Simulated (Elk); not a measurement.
# Dielectric function and optical constants of HfC

Aim: the dielectric function of HfC, and the optical constants that follow from it. The cell comes from an older database entry, whose edges can differ from later determinations, mostly by under a per cent.

Calculated with Elk 11.2.3 (patched build); DFT, LDA, all-electron APW+lo, Dirac cores, scalar-relativistic bands, independent-particle optical response without local fields.

The database entry behind the starting cell differs from later determinations by our own check (about 0.2 % long), so it need not match the best structure at ambient conditions.

## 1. Starting point

The structure is cubic, space group Fm-3m (No. 225). Conventional cell: a = 4.650 Å, b = 4.650 Å, c = 4.650 Å, α = 90.00°, β = 90.00°, γ = 90.00°. Nearest to Hf lie 6 C at 2.33 Å. Nearest to C lie 6 Hf at 2.33 Å. Farther neighbours are not listed.

## 2. Ground state

First the ground state: is it a metal or has it a gap?

This step: DFT, LDA, all-electron APW+lo, Dirac cores, scalar-relativistic bands, ground state (Elk 11.2.3 (patched build)).

elk.in reads:

```
tasks
  0
  120

xctype
  3

nempty
  12

lorbcnd
  .true.

rgkmax
  7.0

swidth
  0.0018375

maxscl
  100

epsengy
  1e-05

sppath
  './'

avec
  0.000000000000 4.393613239755 4.393613239755
  4.393613239755 0.000000000000 4.393613239755
  4.393613239755 4.393613239755 0.000000000000

atoms
  2
  'Hf.in'
  1
  0.500000000000 0.500000000000 0.500000000000   0.000 0.000 0.000
  'C.in'
  1
  0.000000000000 0.000000000000 0.000000000000   0.000 0.000 0.000

ngridk
  12 12 12
```

Command:

```bash
$ OMP_NUM_THREADS=4 elk
```

Numbers of over 12 decimals in the logs are rounded to 6 here.

What it wrote:

```text
┌─────────────────────────┐
│ Elk code version 11.2.3 │
└─────────────────────────┘

All units are atomic (Hartree, Bohr, etc.)

┌─────────────────────────────────────────────────┐
│ Ground-state run starting from atomic densities │
└─────────────────────────────────────────────────┘

Lattice vectors :
   0.000000000       4.393613240       4.393613240
   4.393613240       0.000000000       4.393613240
   4.393613240       4.393613240       0.000000000

Reciprocal lattice vectors :
 -0.7150362315      0.7150362315      0.7150362315
  0.7150362315     -0.7150362315      0.7150362315
  0.7150362315      0.7150362315     -0.7150362315

Unit cell volume      :    169.6271903
Brillouin zone volume :    1.462325781

Muffin-tin inner radius fraction :   0.1000000000E-01

Nuclei treated as point charges

Species : 1 (Hf)
 parameters loaded from : Hf.in
 name : hafnium
 nuclear charge    :   -72.00000000
 electronic charge :    72.00000000
 atomic mass :    325367.3659
 muffin-tin radius :    2.643938494
 number of radial points in muffin-tin :    697
 inner part over the whole radius :   0.9872528383E-02
 number on inner part of muffin-tin    :    499
 approximate nuclear radius :   0.1000320365E-03
 number of mesh points to nuclear radius :    260
 atomic positions (lattice), magnetic fields (Cartesian) :
  1 :   0.00000000  0.00000000  0.00000000    0.00000000  0.00000000  0.00000000

Species : 2 (C)
 parameters loaded from : C.in
 name : carbon
 nuclear charge    :   -6.000000000
 electronic charge :    6.000000000
 atomic mass :    21894.16674
 muffin-tin radius :    1.699674746
 number of radial points in muffin-tin :    297
 inner part over the whole radius :   0.9850936404E-02
 number on inner part of muffin-tin    :    203
 approximate nuclear radius :   0.4747601631E-04
 number of mesh points to nuclear radius :     84
 atomic positions (lattice), magnetic fields (Cartesian) :
  1 :   0.50000000  0.50000000  0.50000000    0.00000000  0.00000000  0.00000000

Total number of atoms per unit cell :    2
Total muffin-tin volume :    97.98584208
 ratio of muffin-tin to unit cell volume :   0.5776541008

Spin treatment :
 spin-unpolarised

Number of Bravais lattice symmetries :   48
Number of crystal symmetries         :   48
Crystal has inversion symmetry
Real symmetric eigensolver will be used

k-point grid :     12    12    12
k-point offset :    0.000000000       0.000000000       0.000000000
k-point set is reduced with full crystal symmetry group
Total number of k-points :       72

Muffin-tin radius times maximum |G+k| :    7.000000000
 using average radius
Maximum |G+k| for APW functions       :    3.223123061
Maximum (1/2)|G+k|²                   :    5.194261132
Maximum |G| for potential and density :    12.00000000
Constant for pseudocharge density :    8
 order of it for each species :   15  15
 order of it for pair densities of each species (exact exchange by exxq0 0: 15) :   14   4
Radial integration step length :    1

G-vector grid sizes :     24    24    24
Number of G-vectors :     4957

Maximum angular momentum used for
 APW functions            :    8
 outer part of muffin-tin :    6
 inner part of muffin-tin :    2

Total nuclear charge    :   -78.00000000
Total core charge       :    48.00000000
Total valence charge    :    30.00000000
Total excess charge     :    0.000000000
Total electronic charge :    78.00000000

Effective Wigner radius, rₛ :   0.8037187229

Number of empty states         :     24
Total number of valence states :     40
Total number of core states    :     48

Conduction state local-orbitals added automatically
Third-order local-orbitals added for an l without core states : F
Total number of local-orbitals :    130

Exchange-correlation functional :      3     0     0
 Perdew-Wang/Ceperley-Alder, Phys. Rev. B 45, 13244 (1992)
 gradient requirement :    0
 local density approximation (LDA)

Smearing type :    3
 Fermi-Dirac
Smearing width :   0.1837500000E-02
Effective electronic temperature (K) :    580.2366081

Mixing type :    3
 Broyden mixing, J. Phys. A: Math. Gen. 17, L317 (1984)

Kohn-Sham potential initialised from atomic data

┌──────────────────────────────┐
│ Self-consistent loop started │
└──────────────────────────────┘

┌─────────────────┐
│ Loop number : 1 │
└─────────────────┘

Energies :
 Fermi                       :     0.192724
 sum of occupied eigenvalues :     -9244.2945284314
 electron kinetic            :      16905.419615705
 core electron kinetic       :      16364.619694800
 Coulomb                     :     -31726.497515154
 Coulomb potential           :     -25756.140179330
 nuclear-nuclear             :     -1415.3788691959
 electron-nuclear            :     -34894.124407512
 Hartree                     :      4583.0057615544
 Madelung                    :     -18848.427425489
 xc potential                :     -393.57396480666
 exchange                    :     -297.96075096100
 correlation                 :     -7.821031
 electron entropic           :    -0.29148974199469E-04
 total energy                :     -15126.859711047

Density of states at Fermi energy :    2.712177798
 (states/Hartree/unit cell)

Estimated indirect band gap :   0.8031826001E-02
 from k-point 40 to k-point 1
Estimated direct band gap   :   0.4059272369E-01
 at k-point 35

Charges :
 core                        :    48.00000000
 valence                     :    30.00000000
 interstitial                :    2.547765756
 muffin-tins (core leakage)
  species : 1 (Hf)
   atom 1                    :    69.70541810     ( -0.3768714180E-05)
  species : 2 (C)
   atom 1                    :    5.746816143     (  0.5357392939E-05)
 total in muffin-tins        :    75.45223424
 total calculated charge     :    77.99982549
 total charge                :    78.00000000
 error                       :   0.1745110196E-03

┌─────────────────┐
│ Loop number : 2 │
└─────────────────┘

Energies :
 Fermi                       :     0.195320
 sum of occupied eigenvalues :     -9244.3989188018
 electron kinetic            :      16905.521976052
 core electron kinetic       :      16364.718352564
 Coulomb                     :     -31726.754922040
 Coulomb potential           :     -25755.801920395
 nuclear-nuclear             :     -1415.3788691959
 electron-nuclear            :     -34894.976520199
 Hartree                     :      4583.6004673554
 Madelung                    :     -18848.853961843
 xc potential                :     -394.11897445904
 exchange                    :     -297.96724047074
 correlation                 :     -7.820977
 electron entropic           :    -0.29849320068890E-04
 total energy                :     -15127.021193414

Density of states at Fermi energy :    2.755448909
 (states/Hartree/unit cell)

Estimated indirect band gap :   0.9551898080E-02
 from k-point 8 to k-point 1
Estimated direct band gap   :   0.3817495935E-01
 at k-point 35

Charges :
 core                        :    48.00000000
 valence                     :    30.00000000
 interstitial                :    2.554339328
 muffin-tins (core leakage)
  species : 1 (Hf)
   atom 1                    :    69.72257249     ( -0.3771792841E-05)
  species : 2 (C)
   atom 1                    :    5.723088184     (  0.5374642074E-05)
 total in muffin-tins        :    75.44566067
 total calculated charge     :    77.99983596
 total charge                :    78.00000000
 error                       :   0.1640400463E-03

RMS change in Kohn-Sham potential (target) :   0.3235404124     (  0.1000000000E-05)
Absolute change in total energy (target)   :   0.1614823675     (  0.1000000000E-04)

[... 14 loops left out ...]

┌──────────────────┐
│ Loop number : 17 │
└──────────────────┘

Energies :
 Fermi                       :     0.380206
 sum of occupied eigenvalues :     -9239.1488280477
 electron kinetic            :      16911.828576866
 core electron kinetic       :      16365.397195184
 Coulomb                     :     -31732.585902513
 Coulomb potential           :     -25744.956578823
 nuclear-nuclear             :     -1415.3788691959
 electron-nuclear            :     -34917.640174315
 Hartree                     :      4600.4331409973
 Madelung                    :     -18860.107613102
 xc potential                :     -406.02082609109
 exchange                    :     -298.12317605469
 correlation                 :     -7.819802
 electron entropic           :    -0.89656176849365E-04
 total energy                :     -15126.700393611

Density of states at Fermi energy :    7.910829689
 (states/Hartree/unit cell)

Estimated indirect band gap :   0.4203914406E-02
 from k-point 43 to k-point 36
Estimated direct band gap   :   0.1179588165E-01
 at k-point 2

Charges :
 core                        :    48.00000000
 valence                     :    30.00000000
 interstitial                :    2.711669131
 muffin-tins (core leakage)
  species : 1 (Hf)
   atom 1                    :    70.32249148     ( -0.3853246668E-05)
  species : 2 (C)
   atom 1                    :    4.965839393     (  0.5517109097E-05)
 total in muffin-tins        :    75.28833087
 total calculated charge     :    78.00008337
 total charge                :    78.00000000
 error                       :   0.8337367611E-04

RMS change in Kohn-Sham potential (target) :   0.8212390184E-08 (  0.1000000000E-05)
Absolute change in total energy (target)   :   0.3289535016E-05 (  0.1000000000E-04)

Convergence targets achieved

┌──────────────────┐
│ Loop number : 18 │
└──────────────────┘

Energies :
 Fermi                       :     0.380206
 sum of occupied eigenvalues :     -9239.1488278146
 electron kinetic            :      16911.828577085
 core electron kinetic       :      16365.397195398
 Coulomb                     :     -31732.585902632
 Coulomb potential           :     -25744.956578977
 nuclear-nuclear             :     -1415.3788691959
 electron-nuclear            :     -34917.640174411
 Hartree                     :      4600.4331409744
 Madelung                    :     -18860.107613144
 xc potential                :     -406.02082592216
 exchange                    :     -298.12317605462
 correlation                 :     -7.819802
 electron entropic           :    -0.89656177965502E-04
 total energy                :     -15126.700393511

Density of states at Fermi energy :    7.910829779
 (states/Hartree/unit cell)

Estimated indirect band gap :   0.4203914172E-02
 from k-point 43 to k-point 36
Estimated direct band gap   :   0.1179588197E-01
 at k-point 2

Charges :
 core                        :    48.00000000
 valence                     :    30.00000000
 interstitial                :    2.711669131
 muffin-tins (core leakage)
  species : 1 (Hf)
   atom 1                    :    70.32249148     ( -0.3853247279E-05)
  species : 2 (C)
   atom 1                    :    4.965839391     (  0.5517109083E-05)
 total in muffin-tins        :    75.28833087
 total calculated charge     :    78.00008337
 total charge                :    78.00000000
 error                       :   0.8337367255E-04

┌──────────────────────────────┐
│ Self-consistent loop stopped │
└──────────────────────────────┘

Wrote STATE.OUT
```

Run time: 8.7 s. Hardware: 4 threads of Arm Neoverse V2, shared host; peak memory 0.08 GiB.

This step gave:

| Quantity | Value |
| --- | --- |
| total energy | -15127 Ha |
| Fermi energy | 10.35 eV |
| DOS at the Fermi level | 0.2907 states/eV/cell |

There are states at the Fermi level within the smearing, so the occupations stay smeared and the carriers get a Drude term.

## 3. Independent particles

The spectrum is a sum over vertical transitions between filled and empty bands at the fixed density, so many empty bands are needed.

This step: DFT, LDA, all-electron APW+lo, Dirac cores, scalar-relativistic bands, independent-particle optical response without local fields (Elk 11.2.3 (patched build)).

elk.in, as its differences from that of step 2:

```diff
@@ -1,4 +1,9 @@
 tasks
-  0
-  120
+  121
+
+optcomp
+  1 1
+
+intraband
+  .true.
 
@@ -17,9 +22,7 @@
 swidth
-  0.0018375
+  0.0055124
 
-maxscl
-  100
-
-epsengy
-  1e-05
+wplot
+  400 100 0
+  0.0 0.58799
```

Command:

```bash
$ OMP_NUM_THREADS=4 elk
```

What it wrote:

```text
┌─────────────────────────────────┐
│ Elk code version 11.2.3 started │
└─────────────────────────────────┘

┌────────────────────┐
│ Current task : 121 │
└────────────────────┘
Info(checkmt): changed muffin-tin radius of species 1 (Hf) from   2.8000 to   2.6439
Info(checkmt): changed muffin-tin radius of species 2 (C) from   1.8000 to   1.6997

Info(findsymcrys): atomic basis shift (lattice) :
  0.5000000000      0.5000000000      0.5000000000
See GEOMETRY.OUT for new atomic positions

Info(dielectric):
 dielectric tensor written to EPSILON_ij.OUT
 optical conductivity written to SIGMA_ij.OUT
 plasma frequency written to PLASMA_ij.OUT
 for components
  i = 1, j = 1

┌──────────────────┐
│ Elk code stopped │
└──────────────────┘
```

It took 2.2 s on 4 threads; peak memory 0.04 GiB.

Numbers from this step:

```
Drude plasma energy, first axis : 3.386 eV
```

Sum at mesh points, not converged in k. Im ε, E ∥ x against photon energy; read off at these points:

| photon energy (eV) | Im ε, E ∥ x |
| --- | --- |
| 0.5 | 97.3 |
| 1.0 | 21.9 |
| 1.5 | 21.3 |
| 2.0 | 14.3 |
| 2.5 | 10.4 |
| 3.0 | 12.4 |
| 3.5 | 10.0 |
| 4.0 | 9.34 |
| 4.5 | 10.3 |
| 5.0 | 10.1 |
| 5.5 | 7.82 |
| 6.0 | 9.32 |
| 6.5 | 7.29 |
| 7.0 | 7.68 |
| 7.5 | 7.22 |
| 8.0 | 6.46 |
| 8.5 | 6.01 |
| 9.0 | 6.30 |
| 9.5 | 5.12 |
| 10.0 | 5.42 |
| 10.5 | 4.62 |
| 11.0 | 5.12 |
| 11.5 | 4.47 |
| 12.0 | 3.03 |
| 12.5 | 2.18 |
| 13.0 | 1.73 |
| 13.5 | 1.61 |
| 14.0 | 1.41 |
| 14.5 | 1.42 |
| 15.0 | 1.29 |
| 15.5 | 1.23 |

Values under 1 per cm are given as 1; sum at mesh points, not converged in k. The absorption coefficient, E ∥ x by photon energy:

| photon energy (eV) | absorption coefficient, E ∥ x (1/cm) |
| --- | --- |
| 0.480 | 3.6e5 |
| 1.000 | 4.2e5 |
| 1.480 | 4.1e5 |
| 2.000 | 5.2e5 |
| 2.480 | 4.6e5 |
| 3.000 | 6.5e5 |
| 3.480 | 7.2e5 |
| 4.000 | 7.8e5 |
| 4.480 | 8.0e5 |
| 5.000 | 1.0e6 |
| 5.480 | 9.9e5 |
| 6.000 | 1.2e6 |
| 6.480 | 1.2e6 |
| 7.000 | 1.3e6 |
| 7.480 | 1.5e6 |
| 8.000 | 1.5e6 |
| 8.480 | 1.4e6 |
| 9.000 | 1.8e6 |
| 9.480 | 1.7e6 |
| 10.000 | 1.9e6 |
| 10.480 | 1.8e6 |
| 11.000 | 1.9e6 |
| 11.480 | 2.2e6 |
| 12.000 | 2.3e6 |
| 12.480 | 2.0e6 |
| 13.000 | 1.9e6 |
| 13.480 | 1.8e6 |
| 14.000 | 1.6e6 |
| 14.480 | 1.7e6 |
| 15.000 | 1.6e6 |
| 15.480 | 1.4e6 |

Sum at mesh points, not converged in k. Table of reflectivity at normal incidence, E ∥ x by photon energy; read off at these points:

| photon energy (eV) | reflectivity at normal incidence, E ∥ x (%) |
| --- | --- |
| 0.50 | 76.9 |
| 1.00 | 65.3 |
| 1.50 | 51.1 |
| 1.68 | 54.3 |
| 2.00 | 46.8 |
| 2.50 | 37.2 |
| 3.00 | 41.2 |
| 3.08 | 42.1 |
| 3.50 | 38.9 |
| 4.00 | 37.3 |
| 4.50 | 37.1 |
| 5.00 | 38.1 |
| 5.50 | 34.4 |
| 6.00 | 37.7 |
| 6.50 | 35.6 |
| 7.00 | 34.2 |
| 7.50 | 39.0 |
| 8.00 | 36.0 |
| 8.50 | 32.5 |
| 9.00 | 39.1 |
| 9.50 | 34.8 |
| 10.00 | 38.2 |
| 10.50 | 34.7 |
| 11.00 | 35.3 |
| 11.50 | 44.4 |
| 12.00 | 52.3 |
| 12.28 | 54.7 |
| 12.50 | 47.5 |
| 12.92 | 50.7 |
| 13.00 | 48.6 |
| 13.50 | 45.1 |
| 14.00 | 37.1 |
| 14.50 | 35.1 |
| 15.00 | 33.5 |
| 15.50 | 24.4 |

Sum at mesh points, not converged in k. Table of loss function −Im 1/ε at q → 0, E ∥ x by energy loss; read off at these points:

energy loss (eV), loss function −Im 1/ε at q → 0, E ∥ x and a bar:
```
     0.50      0.010 
     1.00      0.037 #
     1.50      0.044 #
     2.00      0.070 ##
     2.50      0.080 ###
     3.00      0.073 ##
     3.50      0.096 ###
     4.00      0.102 ####
     4.50      0.080 ###
     5.00      0.092 ###
     5.50      0.123 ####
     6.00      0.104 ####
     6.50      0.137 #####
     7.00      0.125 #####
     7.50      0.137 #####
     8.00      0.154 ######
     8.50      0.166 ######
     9.00      0.154 ######
     9.50      0.191 #######
    10.00      0.175 #######
    10.50      0.209 ########
    11.00      0.191 #######
    11.50      0.176 #######
    12.00      0.175 #######
    12.50      0.255 ##########
    13.00      0.287 ###########
    13.50      0.344 #############
    14.00      0.496 ###################
    14.50      0.522 ####################
    15.00      0.596 #######################
    15.44      0.763 ##############################
    15.50      0.759 ##############################
```

At chosen wavelengths:

| wavelength (nm) | n | k | R (%) | 1/α |
| --- | --- | --- | --- | --- |
| 1550 | 3.72 | 5.520 | 71.8 | 22 nm |
| 800 | 3.69 | 3.044 | 52.8 | 21 nm |
| 633 | 2.74 | 2.622 | 47.5 | 19 nm |
| 405 | 2.86 | 2.193 | 42.0 | 15 nm |
| 308 | 2.37 | 1.881 | 36.3 | 13 nm |
| 248 | 2.58 | 1.964 | 38.1 | 10 nm |
| 193 | 2.01 | 1.928 | 37.1 | 8.0 nm |

In reflection the computed colour is faintly red: x = 0.332, y = 0.332, luminous reflectivity 43 %.

## 4. Summary of results

| Quantity | Value |
| --- | --- |
| Drude plasma energy, first axis | 3.39 eV |

What this shows: At this level (LDA, independent particles) HfC is a semimetal or has a tiny gap, with few carriers whose number hangs on mesh and smearing, and a Drude plasma energy of 3.4 eV. The mesh is too coarse to trust the carriers' weight, the reflectivity or the colour to better than tens of per cent. Along x the bare Drude plasma energy is 3.4 eV; Re ε first rises through zero at 0.32 eV, far lower, because interband transitions screen the carriers. Im ε is 98 there, so the loss peak at that energy is weak. In reflection the computed colour is faintly red: x = 0.332, y = 0.332, luminous reflectivity 43 %. The carriers' damping of 0.15 eV is typed, not computed; at 0.8 eV the carriers give 8 % of Im ε along the first axis; the rest comes from the sum over bands, which at low energy also holds close bands and the noise of the mesh. Spin-orbit coupling is left out although heavy atoms are present. The sum runs over mesh points 0.20 Å⁻¹ apart with no interpolation, so peaks are partly noise of the mesh, and the Drude plasma energy, a sum over the Fermi surface, isn't converged.

[Machine, clock and banner lines and Python warnings are left out of the logs.]

[Logs are printed without paths, hosts, clocks, repeated set-up lines and the standing remarks that a program may print on its own settings, such as how far it seeks lower states.]

[Hosts, paths, dates, database ids (printed as entryN), source tags and the programs' standing remarks are cut or masked in the printed files.]
